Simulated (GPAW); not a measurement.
## Quasiparticle gap of GaS (P6_3/mmc) in GPAW

How does a plane-wave GW calculation on GaS (P6_3/mmc) run from the first input to the gap?

Method: LDA and many-body steps on it, plane waves, in GPAW 26.7.0.

**Experimental background.**

- Gap 3.05 eV: direct gap; 77 K; bulk crystal (earlier work) (quoted in “Vapor-liquid-solid growth of highly-mismatched semiconductor nanowires with high-fidelity van der Waals layer stacking”, 2022, arxiv:2211.03366).

- Gap 2.58 eV: gap from photoconductivity onset (indirect); photoconductivity spectroscopy; 300 K; bulk crystal (layered crystal grown by chemical vapour transport with I2) (“Photoelectric Properties of GaS1−xSex (0 ≤ x ≤ 1) Layered Crystals”, 2024, pmc:11054839).

- Gap 2.52 eV: optical gap from photocurrent edge; photoconductivity spectroscopy; bulk crystal (thick flake, 300-350 nm, on Au electrodes) (“Growth and Liquid-Phase Exfoliation of GaSe1−xSx Crystals”, 2022, pmc:9605154).

**1. Set-up**

The structure is hexagonal, space group P6_3/mmc (No. 194). Conventional cell: a = 3.585 Å, b = 3.585 Å, c = 15.500 Å, α = 90.00°, β = 90.00°, γ = 120.00°. Nearest to Ga lie 3 S at 2.34 Å and 1 Ga at 2.48 Å. Nearest to S lie 3 Ga at 2.34 Å. Farther neighbours and most contacts between anions are not listed.

The cell and positions come from the Crystallography Open Database and are kept as given unless a step says otherwise.

**2. Ground state**

This step: GPAW 26.7.0; DFT, LDA, plane waves, PAW.

The ground-state density comes first.

Input file run.py:

```python
import json
import numpy as np
from gpaw.mpi import world
from ase import Atoms
from gpaw import GPAW, PW, FermiDirac

atoms = Atoms(['Ga', 'Ga', 'Ga', 'Ga', 'S', 'S', 'S', 'S'],
    cell=[[3.5850000000, 0.0000000000, 0.0000000000],
      [-1.7925000000, 3.1047010726, 0.0000000000],
      [0.0000000000, 0.0000000000, 15.5000000000]],
    scaled_positions=[[0.3333333333, 0.6666666667, 0.1700000000],
      [0.6666666667, 0.3333333333, 0.6700000000],
      [0.3333333333, 0.6666666667, 0.3300000000],
      [0.6666666667, 0.3333333333, 0.8300000000],
      [0.3333333333, 0.6666666667, 0.6000000000],
      [0.6666666667, 0.3333333333, 0.1000000000],
      [0.3333333333, 0.6666666667, 0.9000000000],
      [0.6666666667, 0.3333333333, 0.4000000000]],
    pbc=(True, True, True))
calc = GPAW(mode=PW(450),
    xc='LDA',
    kpts={'size': (6, 6, 2), 'gamma': True},
    occupations=FermiDirac(0.001),
    nbands=-10,
    convergence={'density': 1e-6, 'bands': -3},
    maxiter=100,
    txt='gs.txt')
atoms.calc = calc
res = {'energy': atoms.get_potential_energy()}
kpts = calc.get_ibz_k_points()
res['kpts'] = kpts
res['eigenvalues'] = [calc.get_eigenvalues(kpt=k) for k in range(len(kpts))]
res['n_electrons'] = calc.get_number_of_electrons()
calc.write('gs.gpw')

if world.rank == 0:
    with open('result.json', 'w') as f:
        json.dump(res, f, default=lambda x: x.tolist())
```

On the command line:

```console
$ mpirun -n 8 gpaw python run.py
```

Numbers of over 12 decimals in the logs are rounded to 6 here.

What it wrote:

```text
__  _  _
 | _ |_)|_||  |
 |__||  | ||/\| - 26.7.0

Input parameters:
  mode=PW(ecut=450.000000),
  convergence={'density': 1e-06, 'bands': -3},
  kpts=MonkhorstPack(size=(6, 6, 2), gamma=True),
  maxiter=100,
  nbands=-10,
  occupations=Occupations(name='fermi-dirac', width=0.001, fixmagmom=False),
  xc=XC(name='LDA')
  [... matrices ...]
Diagonalizing LCAO Hamiltonian
Converting LCAO to pw mode

        S

           Ga

        S  Ga

        Ga S

        Ga

           S

Atoms  # Å, Bohr magnetons
|   | symbol |         x |        y |         z |    initial magnetic moments |
| 0 |     Ga | -0.000000 | 2.069801 |  2.635000 | ( 0.0000,  0.0000,  0.0000) |
| 1 |     Ga |  1.792500 | 1.034900 | 10.385000 | ( 0.0000,  0.0000,  0.0000) |
| 2 |     Ga | -0.000000 | 2.069801 |  5.115000 | ( 0.0000,  0.0000,  0.0000) |
| 3 |     Ga |  1.792500 | 1.034900 | 12.865000 | ( 0.0000,  0.0000,  0.0000) |
| 4 |      S | -0.000000 | 2.069801 |  9.300000 | ( 0.0000,  0.0000,  0.0000) |
| 5 |      S |  1.792500 | 1.034900 |  1.550000 | ( 0.0000,  0.0000,  0.0000) |
| 6 |      S | -0.000000 | 2.069801 | 13.950000 | ( 0.0000,  0.0000,  0.0000) |
| 7 |      S |  1.792500 | 1.034900 |  6.200000 | ( 0.0000,  0.0000,  0.0000) |

Unit cell  # Å
| periodic |         x |        y |         z |   lengths |     angles |
|      yes |  3.585000 | 0.000000 |  0.000000 |  3.585000 |  90.000000 |
|      yes | -1.792500 | 3.104701 |  0.000000 |  3.585000 |  90.000000 |
|      yes |  0.000000 | 0.000000 | 15.500000 | 15.500000 | 120.000000 |

Number of symmetries: 12
Symmetry operations  # r_c * U_cc + t_c -> r_c
|    | kind |            matrix            |
|  0 |  σ   |  1, 1, 0,  0,-1, 0,  0, 0, 1 |
|  1 |  S6  |  1, 1, 0, -1, 0, 0,  0, 0,-1 |
|  2 |  E   |  1, 0, 0,  0, 1, 0,  0, 0, 1 |
|  3 |  C2  |  1, 0, 0, -1,-1, 0,  0, 0,-1 |
|  4 |  C2  |  0, 1, 0,  1, 0, 0,  0, 0,-1 |
|  5 |  C3  |  0, 1, 0, -1,-1, 0,  0, 0, 1 |
|  6 |  S6  |  0,-1, 0,  1, 1, 0,  0, 0,-1 |
|  7 |  σ   |  0,-1, 0, -1, 0, 0,  0, 0, 1 |
|  8 |  σ   | -1, 0, 0,  1, 1, 0,  0, 0, 1 |
|  9 |  i   | -1, 0, 0,  0,-1, 0,  0, 0,-1 |
| 10 |  C3  | -1,-1, 0,  1, 0, 0,  0, 0, 1 |
| 11 |  C2  | -1,-1, 0,  0, 1, 0,  0, 0,-1 |

BZ-sampling:
  Number of BZ points: 72
  Number of IBZ points: 14

  Monkhorst-Pack size: [6, 6, 2]
  Monkhorst-Pack shift: [0.083333, 0.083333, 0.25]

K-points  # in reciprocal-cell coordinates
|     |                                coordinates |     weight |
|   0 | (  0.00000000,   0.00000000,   0.00000000) | 0.01388889 |
|   1 | (  0.00000000,   0.00000000,   0.50000000) | 0.01388889 |
|   2 | (  0.16666667,   0.00000000,   0.00000000) | 0.08333333 |
|   3 | (  0.16666667,   0.00000000,   0.50000000) | 0.08333333 |
|   4 | (  0.33333333,  -0.16666667,   0.00000000) | 0.08333333 |
|   5 | (  0.33333333,  -0.16666667,   0.50000000) | 0.08333333 |
|   6 | (  0.33333333,   0.00000000,   0.00000000) | 0.08333333 |
|   7 | (  0.33333333,   0.00000000,   0.50000000) | 0.08333333 |
|   8 | (  0.33333333,   0.33333333,   0.00000000) | 0.02777778 |
|   9 | (  0.33333333,   0.33333333,   0.50000000) | 0.02777778 |
| ... |                                            |            |
|  13 | (  0.50000000,   0.50000000,   0.50000000) | 0.04166667 |

Plane wave coefficients: 3768
Cutoff: 450.000000 eV

Spin-components: 1 (collinear spins)
Bands:           28
Projectors:      40
Spin-degeneracy: 2
Datatype:        complex128

  Storage: CPU
  Wave functions: 23_363_200 bytes (2_920_400 per core)
  Projectors: 22_528_800 bytes (2_816_100 per core)
  [... matrices ...]
Parallelization:
  kpt:    8
  domain: 1
  band:   1

Density:
  Valence electrons: 36.0
  Components: 1
  Grid points: [18 18 80]
  Charge: 0.0  # |e|

Potential:
  Grid points: [18 18 80]

species:
  Ga:
    name:    Gallium
    Z:       31.0
    valence: 3
    core:    28
    charge:  0.0  # [|e|]
    compensation charges:
      type: gauss
      rc: 0.37  # [Å]
      lmax: 2
    cutoffs:
      filter: 2.06  # [Å]
      core: 4.17  # [Å]
    projectors
    | kind |    occ | energy [eV] | rcut [Å] |
    |   4s |  2.000 |      -9.167 |    1.164 |
    |   4p |  1.000 |      -2.734 |    1.164 |
    |    s |        |      18.045 |    1.164 |
    |    p |        |      24.478 |    1.164 |
    |    d |        |       0.000 |    1.164 |

    Using partial waves for Ga as LCAO basis

  S:
    name:    Sulfur
    Z:       16.0
    valence: 6
    core:    10
    charge:  0.0  # [|e|]
    compensation charges:
      type: gauss
      rc: 0.24  # [Å]
      lmax: 2
    cutoffs:
      filter: 1.77  # [Å]
      core: 1.66  # [Å]
    projectors
    | kind |    occ | energy [eV] | rcut [Å] |
    |   3s |  2.000 |     -17.278 |    0.974 |
    |   3p |  4.000 |      -7.106 |    0.979 |
    |    s |        |       9.933 |    0.974 |
    |    p |        |      20.105 |    0.979 |
    |    d |        |       0.000 |    0.900 |

    Using partial waves for S as LCAO basis

Reference energy: -254530.560185  # eV

eigensolver:
  PPCG
  Converge bands: -3
  niter=2

density mixing:
  MSR1-Mixer
  Pratt-step length: 0.05
  Maximum mixing coefficient: 0.75
  Old densities: 10
  SVD Regularization: 0.005
  Good broyden scale: 1.0
  Trust region scale: 1.0
  Backstep threshold: 4.0
  History deletion threshold: 6.0
  Fourier metric: weight=20.0, sigma=0.015

occupation numbers:
  Fermi-Dirac:
    width: 0.0010  # eV

poisson solver:
  ecut: 3600.000000  # eV

xc functional:
  name: None

Initialization done in: 1.369 s

convergence criteria:
- Maximum integral of absolute [dens]ity change: 1e-06 electrons / valence electron
- Maximum [total energy] change in last 3 cyles: 0.0005 eV / valence electron
- Maximum integral of absolute [eigenst]ate change: 4e-08 eV^2 / valence electron
maximum number of iterations: 100

SCF iterations
|iter     |     time |      energy | eigst |  dens |
|iter:   1|  |  -38.876753 | +0.48 |       |
|iter:   2|  |  -38.760618 | -1.04 | -0.93 |
|iter:   3|  |  -38.292869 | -1.36 | -0.97 |
|iter:   4|  |  -38.142685 | -1.68 | -1.34 |
|iter:   5|  |  -38.134809 | -2.79 | -1.77 |
|iter:   6|  |  -38.131851c| -3.35 | -2.14 |
|iter:   7|  |  -38.131841c| -4.66 | -2.82 |
|iter:   8|  |  -38.131845c| -5.44 | -3.51 |
|iter:   9|  |  -38.131845c| -5.75 | -4.15 |
|iter:  10|  |  -38.131845c| -5.97 | -5.06 |
|iter:  11|  |  -38.131845c| -6.51 | -5.57 |
|iter:  12|  |  -38.131845c| -6.69 | -6.34c|
|iter:  13|  |  -38.131845c| -7.03 | -6.94c|
|iter:  14|  |  -38.131845c| -7.04 | -7.39c|
|iter:  15|  |  -38.131845c| -8.02c| -7.30c|

Converged in 15 steps
SCF loop duration: 8.662 s (0.577 s/step)
Energy contributions relative to reference atoms: (reference = -254530.560185)
  [... matrices ...]
Energy contributions:
  Kinetic:          77.180199
  Coulomb:         -69.938252
  Zero:              0.263815
  External:          0.000000
  Xc:              -45.637607
  Entropy:          -0.000000
  Spinorbit:         0.000000
  ----------------------------
  Free energy:     -38.131845
  Extrapolated:    -38.131845

dipole moment: (-0.000052, -0.000091, -0.000454)  # |e|*Ang

Fermi level: 4.755
Eigenvalues  # (at kpt = [0.000, 0.000, 0.000])
| band index |      eig [eV] | occ [0-2] |
|          0 |       -10.016 |     2.000 |
|        ... |               |           |
|         10 |         2.682 |     2.000 |
|         11 |         2.682 |     2.000 |
|         12 |         2.704 |     2.000 |
|         13 |         2.704 |     2.000 |
|         14 |         2.713 |     2.000 |
|         15 |         2.797 |     2.000 |
|         16 |         2.797 |     2.000 |
|         17 |         4.257 |     2.000 |
|         18 |         5.683 |     0.000 |
[...]
|         22 |         8.783 |     0.000 |
|         23 |         8.783 |     0.000 |
|         24 |         8.905 |     0.000 |
|         25 |         8.905 |     0.000 |
|        ... |               |           |
|         27 |         9.868 |     0.000 |

Gap: 1.421 eV
Transition (v -> c):
  (s=0, k=0, n=17, [0.00, 0.00, 0.00]) -> (s=0, k=12, n=18, [0.50, 0.50, 0.00])
Direct/indirect transitions are different
Direct gap: 1.426 eV
Transition at: (s=0, k=0, n=17, [0.00, 0.00, 0.00])
# Writing to gs.gpw (mode='')
  [... matrices ...]
```

Elapsed: 13 s, on 8 MPI ranks of Arm Neoverse V1, shared host; peak memory 1.5 GiB.

Numbers from this step:

```yaml
total_energy: -38.13 eV
gap: 1.421 eV
k_of_the_valence_top: 0, 0, 0
k_of_the_conduction_bottom: 0.5, 0.5, 0
least_direct_gap: 1.426 eV
```

The gap is indirect, with the least direct gap 0.005 eV higher.

**3. Bands along the symmetry lines**

Levels along a band path, at the cheap level, show where the edges lie and whether the meshes to come will hold them.

Input file run.py:

```python
import json
import numpy as np
from gpaw.mpi import world
from gpaw import GPAW

path = [[0.000000, 0.000000, 0.000000],
    [0.062500, 0.000000, 0.000000],
    [0.125000, 0.000000, 0.000000],
    [0.187500, 0.000000, 0.000000],
    [0.250000, 0.000000, 0.000000],
    [0.312500, 0.000000, 0.000000],
    [0.375000, 0.000000, 0.000000],
    [0.437500, 0.000000, 0.000000],
    [0.500000, 0.000000, 0.000000],
    [0.479167, 0.041667, 0.000000],
    [0.458333, 0.083333, 0.000000],
    [0.437500, 0.125000, 0.000000],
    [0.416667, 0.166667, 0.000000],
    [0.395833, 0.208333, 0.000000],
    [0.375000, 0.250000, 0.000000],
    [0.354167, 0.291667, 0.000000],
    [0.333333, 0.333333, 0.000000],
    [0.291667, 0.291667, 0.000000],
    [0.250000, 0.250000, 0.000000],
    [0.208333, 0.208333, 0.000000],
    [0.166667, 0.166667, 0.000000],
    [0.125000, 0.125000, 0.000000],
    [0.083333, 0.083333, 0.000000],
    [0.041667, 0.041667, 0.000000],
    [0.000000, 0.000000, 0.000000],
    [0.000000, 0.000000, 0.062500],
    [0.000000, 0.000000, 0.125000],
    [0.000000, 0.000000, 0.187500],
    [0.000000, 0.000000, 0.250000],
    [0.000000, 0.000000, 0.312500],
    [0.000000, 0.000000, 0.375000],
    [0.000000, 0.000000, 0.437500],
    [0.000000, 0.000000, 0.500000],
    [0.062500, 0.000000, 0.500000],
    [0.125000, 0.000000, 0.500000],
    [0.187500, 0.000000, 0.500000],
    [0.250000, 0.000000, 0.500000],
    [0.312500, 0.000000, 0.500000],
    [0.375000, 0.000000, 0.500000],
    [0.437500, 0.000000, 0.500000],
    [0.500000, 0.000000, 0.500000],
    [0.479167, 0.041667, 0.500000],
    [0.458333, 0.083333, 0.500000],
    [0.437500, 0.125000, 0.500000],
    [0.416667, 0.166667, 0.500000],
    [0.395833, 0.208333, 0.500000],
    [0.375000, 0.250000, 0.500000],
    [0.354167, 0.291667, 0.500000],
    [0.333333, 0.333333, 0.500000],
    [0.291667, 0.291667, 0.500000],
    [0.250000, 0.250000, 0.500000],
    [0.208333, 0.208333, 0.500000],
    [0.166667, 0.166667, 0.500000],
    [0.125000, 0.125000, 0.500000],
    [0.083333, 0.083333, 0.500000],
    [0.041667, 0.041667, 0.500000],
    [0.000000, 0.000000, 0.500000],
    [0.500000, 0.000000, 0.500000],
    [0.500000, 0.000000, 0.437500],
    [0.500000, 0.000000, 0.375000],
    [0.500000, 0.000000, 0.312500],
    [0.500000, 0.000000, 0.250000],
    [0.500000, 0.000000, 0.187500],
    [0.500000, 0.000000, 0.125000],
    [0.500000, 0.000000, 0.062500],
    [0.500000, 0.000000, 0.000000],
    [0.333333, 0.333333, 0.500000],
    [0.333333, 0.333333, 0.437500],
    [0.333333, 0.333333, 0.375000],
    [0.333333, 0.333333, 0.312500],
    [0.333333, 0.333333, 0.250000],
    [0.333333, 0.333333, 0.187500],
    [0.333333, 0.333333, 0.125000],
    [0.333333, 0.333333, 0.062500],
    [0.333333, 0.333333, 0.000000]]
calc = GPAW('gs.gpw').fixed_density(kpts=path,
    symmetry='off',
    nbands=28,
    convergence={'bands': 24},
    txt='bands.txt')
res = {}
kpts = calc.get_ibz_k_points()
res['kpts'] = kpts
res['eigenvalues'] = [calc.get_eigenvalues(kpt=k) for k in range(len(kpts))]
res['n_electrons'] = calc.get_number_of_electrons()

if world.rank == 0:
    with open('result.json', 'w') as f:
        json.dump(res, f, default=lambda x: x.tolist())
```

On the command line:

```console
$ mpirun -n 8 gpaw python run.py
```

What it wrote:

```text
Diagonalizing LCAO Hamiltonian
Converting LCAO to pw mode
convergence criteria:
- Maximum integral of absolute [eigenst]ate change: 4e-08 eV^2 / valence electron
maximum number of iterations: 100

SCF iterations
|iter     |     time |      energy | eigst |  dens |
|iter:   1|  |             | +0.35 |       |
|iter:   2|  |             | -1.23 |       |
|iter:   3|  |             | -2.58 |       |
[...]
|iter:   9|  |             | -6.66 |       |
|iter:  10|  |             | -7.09 |       |
|iter:  11|  |             | -7.45c|       |
SCF steps: 11
  __  _  _
 | _ |_)|_||  |
 |__||  | ||/\| - 26.7.0

Input parameters:
  mode=PW(ecut=450.000000),
  convergence={'bands': 24},
  gpts=array([18, 18, 80]),
  kpts=KPoints(kpts=array([[0.      , 0.      , 0.      ],
         [0.0625  , 0.      , 0.      ],
         [0.125   , 0.      , 0.      ],
         [0.1875  , 0.      , 0.      ],
[...]
[0.479167, 0.041667, 0.      ],
         [0.458333, 0.083333, 0.      ],
[...]
[0.416667, 0.166667, 0.      ],
[...]
[0.5     , 0.      , 0.0625  ],
         [0.5     , 0.      , 0.      ],
[...]
[0.333333, 0.333333, 0.125   ],
         [0.333333, 0.333333, 0.0625  ],
         [0.333333, 0.333333, 0.      ]])),
  maxiter=100,
  nbands=28,
  occupations=Occupations(name='fermi-dirac', width=0.001, fixmagmom=False),
  parallel={},
  symmetry=Symmetry(point_group=False, time_reversal=False),
  xc=XC(name='LDA')
```

Run time: 25 s. Hardware: 8 MPI ranks; peak memory 1.8 GiB.

Numbers from this step:

| Property | Result |
| --- | --- |
| gap | 1.420 eV |
| k of the valence top | 0, 0, 0 |
| k of the conduction bottom | 0.5, 0, 0.0625 |
| least direct gap | 1.426 eV |

The gap is 1.420 eV, −0.001 eV from the run before at this level.

The electronic bands at the labelled points (eV, zero at the top of the highest filled band):

```
    point  band 15  band 16  band 17  band 18  band 19  band 20  band 21  band 22
        Γ    -1.54    -1.46    -1.46     0.00     1.43     2.17     2.63     2.85
  halfway    -2.28    -2.11    -1.04    -0.60     2.19     2.61     2.64     2.72
        M    -2.63    -2.38    -2.26    -1.67     1.42     1.48     1.92     2.21
  halfway    -2.73    -2.26    -2.20    -1.67     2.15     2.17     2.31     2.97
        K    -2.39    -2.39    -1.98    -1.98     1.63     2.20     3.04     3.04
  halfway    -2.72    -2.34    -0.98    -0.78     2.84     3.00     3.10     3.23
        Γ    -1.54    -1.46    -1.46     0.00     1.43     2.17     2.63     2.85
  halfway    -1.47    -1.47    -1.30    -0.26     1.61     2.11     2.65     2.80
        A    -1.49    -1.49    -0.78    -0.78     1.91     1.91     2.72     2.72
  halfway    -2.16    -2.16    -0.76    -0.76     2.35     2.35     2.70     2.70
        L    -2.60    -2.60    -1.96    -1.96     1.63     1.63     1.87     1.87
  halfway    -2.46    -2.46    -1.88    -1.88     2.16     2.16     2.59     2.59
        H    -2.59    -2.59    -1.85    -1.85     1.87     1.87     2.92     2.92
  halfway    -2.78    -2.78    -0.84    -0.84     2.95     2.95     3.14     3.14
        A    -1.49    -1.49    -0.78    -0.78     1.91     1.91     2.72     2.72
jump to L    -2.60    -2.60    -1.96    -1.96     1.63     1.63     1.87     1.87
  halfway    -2.65    -2.44    -2.17    -1.76     1.46     1.62     1.83     2.11
        M    -2.63    -2.38    -2.26    -1.67     1.42     1.48     1.92     2.21
jump to H    -2.59    -2.59    -1.85    -1.85     1.87     1.87     2.92     2.92
  halfway    -2.49    -2.49    -1.91    -1.91     1.70     2.09     2.98     2.98
        K    -2.39    -2.39    -1.98    -1.98     1.63     2.20     3.04     3.04
```

**4. Empty states on the mesh, 6×6×2 mesh, 401 bands**

The sums over transitions need many empty states on a uniform mesh; this step solves for them.

Input file run.py:

```python
import json
import numpy as np
from gpaw.mpi import world
from gpaw import GPAW

calc = GPAW('gs.gpw').fixed_density(kpts={'size': (6, 6, 2), 'gamma': True},
    parallel={'domain': 1, 'band': 1},
    txt='nscf.txt')
calc.diagonalize_full_hamiltonian(nbands=401)
calc.write('full.gpw', mode='all')
res = {}
kpts = calc.get_ibz_k_points()
res['kpts'] = kpts
res['eigenvalues'] = [calc.get_eigenvalues(kpt=k) for k in range(len(kpts))]
res['n_electrons'] = calc.get_number_of_electrons()

if world.rank == 0:
    with open('result.json', 'w') as f:
        json.dump(res, f, default=lambda x: x.tolist())
```

On the command line:

```console
$ mpirun -n 8 gpaw python run.py
```

What it wrote:

```text
Diagonalizing LCAO Hamiltonian
Converting LCAO to pw mode
convergence criteria:
- Maximum integral of absolute [eigenst]ate change: 4e-08 eV^2 / valence electron
maximum number of iterations: 100

SCF iterations
|iter     |     time |      energy | eigst |  dens |
|iter:   1|  |             | +0.45 |       |
|iter:   2|  |             | -1.09 |       |
|iter:   3|  |             | -2.20 |       |
[...]
|iter:  23|  |             | -7.25 |       |
|iter:  24|  |             | -7.29 |       |
|iter:  25|  |             | -7.47c|       |
SCF steps: 25
  __  _  _
 | _ |_)|_||  |
 |__||  | ||/\| - 26.7.0

Input parameters:
  mode=PW(ecut=450.000000),
  convergence={'density': 1e-06, 'bands': -3},
  gpts=array([18, 18, 80]),
  kpts=MonkhorstPack(size=(6, 6, 2), gamma=True),
  maxiter=100,
  nbands=28,
  occupations=Occupations(name='fermi-dirac', width=0.001, fixmagmom=False),
  parallel={'domain': 1, 'band': 1},
  xc=XC(name='LDA')
Matrix size: 3725x3725
# Writing to full.gpw (mode='all')
  [... matrices ...]

timing:  # [seconds]
  Total: 147.895  # ━━━━━━━━━━━━━━━━━━━━━━━━━━━━━━━━━━━━━━━━━━━━━━━━━━━━━━━━━
```

Run time: 2.7 min. Hardware: 8 MPI ranks; peak memory 10 GiB.

Numbers from this step:

* gap: 1.421 eV
* k of the valence top: 0, 0, 0
* k of the conduction bottom: 0.5, 0.5, 0
* least direct gap: 1.426 eV
* k points computed: 14
* lowest point of the top converged band, above the valence top: 89.0685 eV

On this mesh the gap is 1.421 eV.

[end of part 1 of 2]

[Paths, hosts, dates, memory and timing lines, banners, echoed tables and standing remarks are left out of the program output.]

[Logs are printed without paths, hosts, clocks, repeated set-up lines and the standing remarks that a program may print on its own settings, such as how far it seeks lower states.]

[Runs of the session that timed out or met a known fault of the program may be left out.]

[Hosts, paths, dates, database ids (printed as entryN), source tags and the programs' standing remarks are cut or masked in the printed files.]
